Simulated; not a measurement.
# BN (F-43m) under uniaxial strain along [001], part 2 of 2

Wanted: the shifts of the zone-centre modes of BN (F-43m) with strain.

DFT PBE, scalar-relativistic, plane waves, PAW; PAW set soft_1.

So far, highest optical mode at the zone centre (no LO-TO term) (cm⁻¹): step 4 (zone-centre response at rest) 1025.

## 5. A member of the series: uniaxial strain of +4 % along [001]

The cell takes a uniaxial strain of +4 % along [001]. The strained length and the angles are held, while the rest of the cell and the atoms relax.

Contents of input.yaml:

```yaml
crystal:
  lattice:
    - [0.0, 1.8034651766, 1.8845245416]
    - [1.8034651766, 0.0, 1.8845245416]
    - [1.8034651766, 1.8034651766, 0.0]
  atoms:
    - { symbol: B, position: [0.0, 0.0, 0.0] }
    - { symbol: "N", position: [0.25, 0.25, 0.25] }
  conventional_axes: [[-1, 1, 1], [1, -1, 1], [1, 1, -1]]
kpoints:
  mp_grid: { grid: [12, 12, 12] }
hamiltonian:
  xc: pbe
  pseudopotentials: { kind: paw, paw: { folder: soft_1 } }
scf:
  occupations: { method: fixed }
output:
  forces: true
  stress: true
  eigenvalues: true
relax:
  adjacent_minimum: "off"
  f_tol: 0.001
  max_steps: 60
  cell: { stress_tol: 0.01, fix: [c, angles] }
```

Started as:

```bash
dft run input.yaml --threads 4 --pin off --max-ram 10240MiB --backend cpu --events-out ev --progress --plain --runs-dir out
```

Numbers of over 12 decimals in the logs are rounded to 6 here.

What it wrote:

```text
[...]
Crystal: 2 atoms, lattice volume = 12.259 Å³
Basis set: ecut = 420 eV, 259 PW (Γ), exchange–correlation on 36×36×36 points (8 copies of the dense FFT grid, shifted against one another)
Bands: 8, of which v1, the nominal top of the filled ones, is band 4 counted from 1 (3 counted from 0)
Symmetry: 8 space group operations
[...]
k-points: 163 of 1728 (time reversal used)
[...]
P = ⅓ Tr σ = -9.5493 GPa (-95.493 kbar)
--- Band table (eV; the first three rows and the last of 163) ---
[...]
--- Relaxed structure (4 steps of the walk, 4 accepted, 2 SCFs on fresh bases) ---
[...]
cell:  # Å, volume = 12.2260 Å³
    - [0, 1.801054, 1.8845245416]
    - [1.801054, 0, 1.8845245416]
    - [1.801054, 1.801054, 0]
  atoms:
    - { symbol: B, position: [0, 0, 0] }
    - { symbol: N, position: [0.25, 0.25, 0.250000] }
[key lines of the parts left out:]
SCF converged after 5 iterations
Free energy (F): -542.237869 eV
Fermi energy:    10.782836 eV
```

Elapsed: 9.8 s, on 4 threads of Intel Xeon at 2.50GHz (Skylake/Cascade Lake), shared host; peak memory 0.33 GiB; 32 s of CPU time.

Step by step:

```csv
step,energy less that of the first step (eV),largest force component (eV/Å),pressure (GPa),volume (Å³)
1,0.0000,0.0000,-10.44,12.26
2,-0.0002,0.0000,-9.82,12.24
3,-0.0002,0.0000,-9.55,12.23
4*,-0.0001,0.0000,-9.57,12.23
5,-0.0001,0.0000,-9.55,12.23
6*,-0.0001,0.0000,-9.55,12.23
```

Relaxation steps marked * repeat the geometry before them on a plane-wave basis chosen anew for their cell, so energy and pressure can jump there.

Forces are held to the 8 operations that the run works with; a distortion that breaks them can't arise in this run.

```csv
"conventional cell, symmetrised",before,after,change
a (Å),2.550,2.547,-0.1 %
b (Å),2.550,2.547,-0.1 %
c (Å),3.769,3.769,+0.0 %
volume (Å³/atom),6.13,6.11,-0.3 %
```

Final coordinates:

```cif
data_structure
_symmetry_space_group_name_H-M 'P 1'
_symmetry_Int_Tables_number 1
_cell_length_a 2.6068
_cell_length_b 2.6068
_cell_length_c 2.5471
_cell_angle_alpha 60.755
_cell_angle_beta 60.755
_cell_angle_gamma 58.491
_cell_volume 12.23
loop_
_atom_site_label
_atom_site_type_symbol
_atom_site_fract_x
_atom_site_fract_y
_atom_site_fract_z
_atom_site_occupancy
B1 B 0.00000 0.00000 0.00000 1
N2 N 0.25000 0.25000 0.25000 1
```

This step gave:

* pressure: -9.549 GPa
* gap on the k-mesh: 4.031 eV
* volume per atom: 6.113 Å³

The forces vanish by symmetry.

## 6. Modes of this member: uniaxial strain of +4 % along [001]

The zone-centre modes follow for uniaxial strain of +4 % along [001], with the response to a field.

input.yaml, the sections that differ from step 5:

```yaml
crystal:
  lattice:
    - [0.0, 1.8010536726, 1.8845245416]
    - [1.8010536726, 0.0, 1.8845245416]
    - [1.8010536726, 1.8010536726, 0.0]
  atoms:
    - { symbol: B, position: [0.0, 0.0, 0.0] }
    - { symbol: "N", position: [0.25, 0.25, 0.25] }
output:
  eigenvalues: true
phonons:
  method: dfpt
  dielectric: true
  rigid_motions: translations
# kpoints, hamiltonian, scf: as in step 5
# relax: removed
```

What it wrote:

```text
[...]
Crystal: 2 atoms, lattice volume = 12.226 Å³
Basis set: ecut = 420 eV, 259 PW (Γ), exchange–correlation on 36×36×36 points (8 copies of the dense FFT grid, shifted against one another)
Bands: 8, of which v1, the nominal top of the filled ones, is band 4 counted from 1 (3 counted from 0)
Symmetry: 8 space group operations
k-points: 868 of 1728 (irreducible under 1 space group operation, time reversal used)
[...]
SCF iter   1: F=—  HF=-542.839246 eV  |F-HF|=—  |Δ(HF+E_count)|=         —  Δρ=1.38e-1  dr2=1.92e0  ethr=3.10e-3  ⟨swp⟩=3.9  Hψ=39120  notcnv=0  defer=1608
[...]
SCF iter   8: F=-542.237869 eV  HF=-542.237869 eV  |F-HF|=5.68e-13  |Δ(HF+E_count)|=  9.28e-11  Δρ=9.91e-8  dr2=6.37e-13  ethr=1.25e-12  ⟨swp⟩=6.6  Hψ=35570  notcnv=0
SCF 1 converged in 8 iterations: F = -542.237869 eV  dr2 = 6.37e-13
[...]
SCF converged after 8 iterations
Free energy (F): -542.237869 eV
[...]
Internal energy: -542.237869 eV  (E = F + TS)
E sigma→0 (E₀):  -542.237869 eV
Fermi energy:    10.782835 eV
[...]
--- Band table (eV; the first three rows and the last of 868) ---
[...]
k mesh reduced under 1 symmetry operation, with k and −k counted as one. Each operation leaves every solved perturbation unchanged. A smaller set is not considered because the run solves the response to a homogeneous field
  ASR residual: 4.389e-5 → 0.000e0 eV/Å²; symmetrization residual: 7.594e-7 eV/Å²
  ASR residual per site (eV/Å²): 3.21e-6 4.39e-5
  Γ frequencies (cm⁻¹): 0.00 0.00 0.00 965.52 998.51 998.51
  ε∞ (high-frequency dielectric tensor):
        4.579813    -0.000000     0.000000
       -0.000000     4.579813    -0.000000
        0.000000     0.000000     4.810762
  ε⁰ (static dielectric tensor: ions relaxed, cell fixed):
        6.941852    -0.000000     0.000000
       -0.000000     6.941852    -0.000000
        0.000000    -0.000000     7.696524
  ε⁰ − ε∞ (ionic part):
        2.362039     0.000000     0.000000
        0.000000     2.362039    -0.000000
        0.000000    -0.000000     2.885762
[...]
Born effective charges Z* (e; rows j = field, columns β = displacement):
    site 0:
         1.88945    0.00000    0.00000
         0.00000    1.88945    0.00000
         0.00000   -0.00000    2.01945
    site 1:
        -1.88945    0.00000    0.00000
         0.00000   -1.88945   -0.00000
         0.00000    0.00000   -2.01945
  Z* charge neutrality: 6.796e-6 e pre-enforcement
[...]
optical modes at Γ without the LO–TO term, one row a degenerate level:
      ω (cm⁻¹)  modes    IR ((D/Å)²/amu)
        965.52      1            15.4208
        998.51      2            26.9988
  optical modes at Γ + LO–TO along q̂ = [1.0000, 0.0000, 0.0000]:
      ω (cm⁻¹)  modes    IR ((D/Å)²/amu)
        965.52      1            15.4208
        998.51      1            13.4994
       1229.32      1            13.4994
  optical modes at Γ + LO–TO along q̂ = [0.0000, 1.0000, 0.0000]:
      ω (cm⁻¹)  modes    IR ((D/Å)²/amu)
        965.52      1            15.4208
        998.51      1            13.4994
       1229.32      1            13.4994
  optical modes at Γ + LO–TO along q̂ = [0.0000, 0.0000, 1.0000]:
      ω (cm⁻¹)  modes    IR ((D/Å)²/amu)
        998.51      2            26.9988
       1221.24      1            15.4208
```

Elapsed: 32 s, on 4 threads; peak memory 0.61 GiB.

Numbers from this step:

- sum-rule residual before enforcement: 4.39e-5 eV/Å²
- miss of the charge sum rule: 6.80e-6 e
- point group: -42m
- highest optical mode at the zone centre (no LO-TO term): 998.5 cm⁻¹
- lowest optical zone-centre mode: 965.5 cm⁻¹
- mean high-frequency dielectric constant: 4.657
- largest Born charge (third of the trace): 1.933 e
- mean static dielectric constant: 7.193
- top of the zone-centre spectrum with the field: 1229 cm⁻¹

Without the LO-TO term. Patterns of degenerate modes are one choice out of their space. Modes at Γ, with each element's share of the kinetic energy:

```csv
mode,frequency (cm⁻¹),symmetry,B %,N %
1,0.0,acoustic,44,56
2,0.0,acoustic,44,56
3,0.0,acoustic,44,56
4,965.5,B2,56,44
5,998.5,E,56,44
6,998.5,E,56,44
```

Transverse modes. Lines of the infrared spectrum (strongest = 100):

```csv
position (cm⁻¹),label,relative intensity
966,B2,57
998,E,100
```

Without the LO-TO term the lowest optical mode is real, 966 cm⁻¹, and the highest lies at 998.5 cm⁻¹.

Between step 4 and this run (strain 4 %) the value for the highest optical mode at the zone centre (no LO-TO term) moves from 1025 cm⁻¹ to 999 cm⁻¹ (-3 %).

## 7. Relaxation of a member: uniaxial strain of -4 % along [001]

The cell takes a uniaxial strain of -4 % along [001]. The strained length and the angles are held, while the rest of the cell and the atoms relax.

input.yaml, the sections that differ from step 6:

```yaml
crystal:
  lattice:
    - [0.0, 1.8227380043, 1.7395611152]
    - [1.8227380043, 0.0, 1.7395611152]
    - [1.8227380043, 1.8227380043, 0.0]
  atoms:
    - { symbol: B, position: [0.0, 0.0, 0.0] }
    - { symbol: "N", position: [0.25, 0.25, 0.25] }
  conventional_axes: [[-1, 1, 1], [1, -1, 1], [1, 1, -1]]
output:
  forces: true
  stress: true
  eigenvalues: true
relax:
  adjacent_minimum: "off"
  f_tol: 0.001
  max_steps: 60
  cell: { stress_tol: 0.01, fix: [c, angles] }
# kpoints, hamiltonian, scf: as in step 6
# phonons: removed
```

What it wrote:

```text
[...]
Crystal: 2 atoms, lattice volume = 11.559 Å³
Basis set: ecut = 420 eV, 225 PW (Γ), exchange–correlation on 36×36×36 points (8 copies of the dense FFT grid, shifted against one another)
Bands: 8, of which v1, the nominal top of the filled ones, is band 4 counted from 1 (3 counted from 0)
Symmetry: 8 space group operations
[...]
k-points: 163 of 1728 (time reversal used)
[...]
P = ⅓ Tr σ = 9.4916 GPa (94.916 kbar)
--- Band table (eV; the first three rows and the last of 163) ---
[...]
--- Relaxed structure (4 steps of the walk, 4 accepted, 2 SCFs on fresh bases) ---
[...]
cell:  # Å, volume = 11.6106 Å³
    - [0, 1.826803, 1.7395611152]
    - [1.826803, 0, 1.7395611152]
    - [1.826803, 1.826803, 0]
  atoms:
    - { symbol: B, position: [0, 0, 0] }
    - { symbol: N, position: [0.25, 0.25, 0.250000] }
[key lines of the parts left out:]
SCF converged after 4 iterations
Free energy (F): -542.237221 eV
Fermi energy:    11.752588 eV
```

Run time: 9.2 s. Hardware: 4 threads; peak memory 0.33 GiB; 30 s of CPU time.

Step by step:

```csv
step,energy less that of the first step (eV),largest force component (eV/Å),pressure (GPa),volume (Å³)
1,0.0000,0.0000,11.31,11.56
2,-0.0002,0.0000,10.20,11.59
3,-0.0002,0.0000,9.50,11.61
4*,-0.0003,0.0000,9.53,11.61
5,-0.0003,0.0000,9.49,11.61
6*,-0.0003,0.0000,9.49,11.61
```

Relaxation steps marked * repeat the geometry before them on a plane-wave basis chosen anew for their cell, so energy and pressure can jump there.

Forces are held to the 8 operations that the run works with; a distortion that breaks them can't arise in this run.

```csv
"conventional cell, symmetrised",before,after,change
a (Å),2.578,2.583,+0.2 %
b (Å),2.578,2.583,+0.2 %
c (Å),3.479,3.479,-0.0 %
volume (Å³/atom),5.78,5.81,+0.4 %
```

Final coordinates:

```xyz
2
Lattice="0.0000 1.8268 1.7396 1.8268 0.0000 1.7396 1.8268 1.8268 0.0000" Properties=species:S:1:pos:R:3 pbc="T T T"
B     0.0000    0.0000    0.0000
N     0.9134    0.9134    0.8698
```

Numbers from this step:

```
pressure          : 9.492 GPa
gap on the k-mesh : 3.634 eV
volume per atom   : 5.805 Å³
```

The forces vanish by symmetry.

## 8. Zone-centre modes of the member: uniaxial strain of -4 % along [001]

The zone-centre modes follow for uniaxial strain of -4 % along [001], with the response to a field.

input.yaml, the sections that differ from step 7:

```yaml
crystal:
  lattice:
    - [0.0, 1.8268029306, 1.7395611152]
    - [1.8268029306, 0.0, 1.7395611152]
    - [1.8268029306, 1.8268029306, 0.0]
  atoms:
    - { symbol: B, position: [0.0, 0.0, 0.0] }
    - { symbol: "N", position: [0.25, 0.25, 0.25] }
output:
  eigenvalues: true
phonons:
  method: dfpt
  dielectric: true
  rigid_motions: translations
# kpoints, hamiltonian, scf: as in step 7
# relax: removed
```

What it wrote:

```text
[...]
Crystal: 2 atoms, lattice volume = 11.611 Å³
Basis set: ecut = 420 eV, 225 PW (Γ), exchange–correlation on 36×36×36 points (8 copies of the dense FFT grid, shifted against one another)
Bands: 8, of which v1, the nominal top of the filled ones, is band 4 counted from 1 (3 counted from 0)
Symmetry: 8 space group operations
k-points: 868 of 1728 (irreducible under 1 space group operation, time reversal used)
[...]
optical modes at Γ + LO–TO along q̂ = [1.0000, 0.0000, 0.0000]:
      ω (cm⁻¹)  modes    IR ((D/Å)²/amu)
[...]
optical modes at Γ + LO–TO along q̂ = [0.0000, 1.0000, 0.0000]:
      ω (cm⁻¹)  modes    IR ((D/Å)²/amu)
[...]
1070.60      1            12.5432
       1286.81      1            14.4393
  optical modes at Γ + LO–TO along q̂ = [0.0000, 0.0000, 1.0000]:
      ω (cm⁻¹)  modes    IR ((D/Å)²/amu)
       1043.39      2            28.8785
       1289.61      1            12.5432
[key lines of the parts left out:]
SCF converged after 8 iterations
Free energy (F): -542.237221 eV
Fermi energy:    11.752587 eV
```

Elapsed: 34 s, on 4 threads; peak memory 0.59 GiB; 1.9 min of CPU time.

This step gave:

| Item | Value |
| --- | --- |
| sum-rule residual before enforcement | 4.22e-5 eV/Å² |
| miss of the charge sum rule | 4.03e-7 e |
| highest optical mode at the zone centre (no LO-TO term) | 1071 cm⁻¹ |
| lowest optical zone-centre mode | 1043 cm⁻¹ |
| mean high-frequency dielectric constant | 4.603 |
| largest Born charge (third of the trace) | 1.910 e |
| mean static dielectric constant | 6.898 |
| top of the zone-centre spectrum with the field | 1290 cm⁻¹ |

Without the LO-TO term. Patterns of degenerate modes are one choice out of their space. The modes at Γ (shares of kinetic energy by element, %):

```csv
mode,frequency (cm⁻¹),symmetry,B %,N %
1,0.0,acoustic,44,56
2,0.0,acoustic,44,56
3,0.0,acoustic,44,56
4,1043.4,E,56,44
5,1043.4,E,56,44
6,1070.6,B2,56,44
```

Transverse modes. Infrared lines, with heights relative to the strongest:

```csv
position (cm⁻¹),label,relative intensity
1043,E,100
1071,B2,43
```

Without the LO-TO term the lowest optical mode is real, 1043 cm⁻¹, and the highest lies at 1070.6 cm⁻¹.

For the highest optical mode at the zone centre (no LO-TO term), step 4 gave 1025 cm⁻¹; this run, with strain -4 %, gives 1071 cm⁻¹ (+4 %).

## 9. All members side by side

The members are set side by side, also those not shown above.

Stress is positive in compression; energies are extrapolated to zero smearing, and E0 is that at rest; the axis is the direction of the strain; the edges not held and the atoms are relaxed in each cell. State of the crystal along the series:

```csv
strain (%),stress along the axis (GPa),free strain along [100] (%),free strain along [010] (%),E - E0 (meV/atom),gap on mesh (eV),ε∞ along the axis,"ε∞ across the axis, mean",ε0 along the axis,"ε0 across the axis, mean","largest Born charge in size, a third of the trace (e)","top mode with the field, highest of q along x, y and z (cm⁻¹)"
-4,28.47,0.8146,0.8146,21.43,3.634,4.458,4.676,6.468,7.113,1.91,1290
-3,21.44,0.5902,0.5902,12.03,3.841,4.493,4.658,6.578,7.067,1.909,1283
-2,14.33,0.3798,0.3798,5.317,4.048,4.531,4.642,6.699,7.03,1.91,1276
-1,7.178,0.1828,0.1828,1.296,4.253,4.572,4.628,6.832,7,1.911,1269
0,-0.008915,0,0,0,4.458,4.615,4.615,6.976,6.976,1.914,1261
1,-7.192,-0.171,-0.171,1.302,4.347,4.66,4.604,7.134,6.959,1.917,1253
2,-14.37,-0.3284,-0.3284,5.281,4.239,4.708,4.594,7.306,6.948,1.922,1246
3,-21.53,-0.4734,-0.4734,11.89,4.134,4.758,4.586,7.493,6.942,1.927,1238
4,-28.65,-0.6065,-0.6065,21.1,4.031,4.811,4.58,7.697,6.942,1.933,1229
```

Without the LO-TO term; optical modes are counted from below at rest and tracked from member to member by their patterns, and modes that stay within 0.3 cm⁻¹ of each other stand once; labels, where given, are those at rest; the edges not held and the atoms are relaxed in each cell. Optical modes along the series:

```csv
strain (%),"optical mode 1 T2, singlet (cm⁻¹)","optical mode 2 T2, doublet (cm⁻¹)"
-4,1071,1043
-3,1061,1040
-2,1050,1036
-1,1038,1031
0,1025,1025
1,1012,1019
2,997.2,1013
3,981.8,1006
4,965.5,998.5
```

Value and slope at zero strain of a cubic (a lower polynomial where under five rows exist) through the rows within 2 % of rest. Slopes at rest:

```csv
mode,frequency (cm⁻¹),shift per percent of strain (cm⁻¹),shift per GPa of compressive stress (cm⁻¹)
"optical mode 1 T2, singlet",1025,-13.18,1.83
"optical mode 2 T2, doublet",1025,-5.73,0.8
```

## 10. Results

| Item | Value |
| --- | --- |
| members | 9 |
| highest optical mode at the zone centre (no LO-TO term), at rest | 1025 cm⁻¹ |
| Young’s modulus along [001] | 719 GPa |
| optical mode 1 T2, singlet, shift per percent | -13.18 cm⁻¹ |
| optical mode 2 T2, doublet, shift per percent | -5.73 cm⁻¹ |

The stress changes by 7.19 GPa for each percent, a Young’s modulus of 719 GPa along [001]. For each percent the free edge responds with -0.18 %. The strain lowers the symmetry: the level at 1025.3 cm⁻¹ splits, into 1070.6 and 1043.4 cm⁻¹ at -4 %. The fastest shift in the table of slopes is -13.2 cm⁻¹ for each percent (optical mode 1 T2, singlet), or 1.8 cm⁻¹ for each GPa of compressive stress. For small strain, the measured shift of a line that Raman or infrared light can see, divided by its slope, estimates the stress, if the state of stress is of this kind. For infrared-active modes these slopes hold for the transverse lines; longitudinal ones carry the field and shift otherwise. These are harmonic frequencies at zero temperature: anharmonic shifts, linewidths and thermal expansion are left out. Only the zone centre was solved, so an instability at another wavevector cannot show here.

[Logs are printed without paths, hosts, clocks, repeated set-up lines and the standing remarks that a program may print on its own settings, such as how far it seeks lower states.]

[Hosts, paths, dates, database ids (printed as entryN), source tags and the programs' standing remarks are cut or masked in the printed files.]
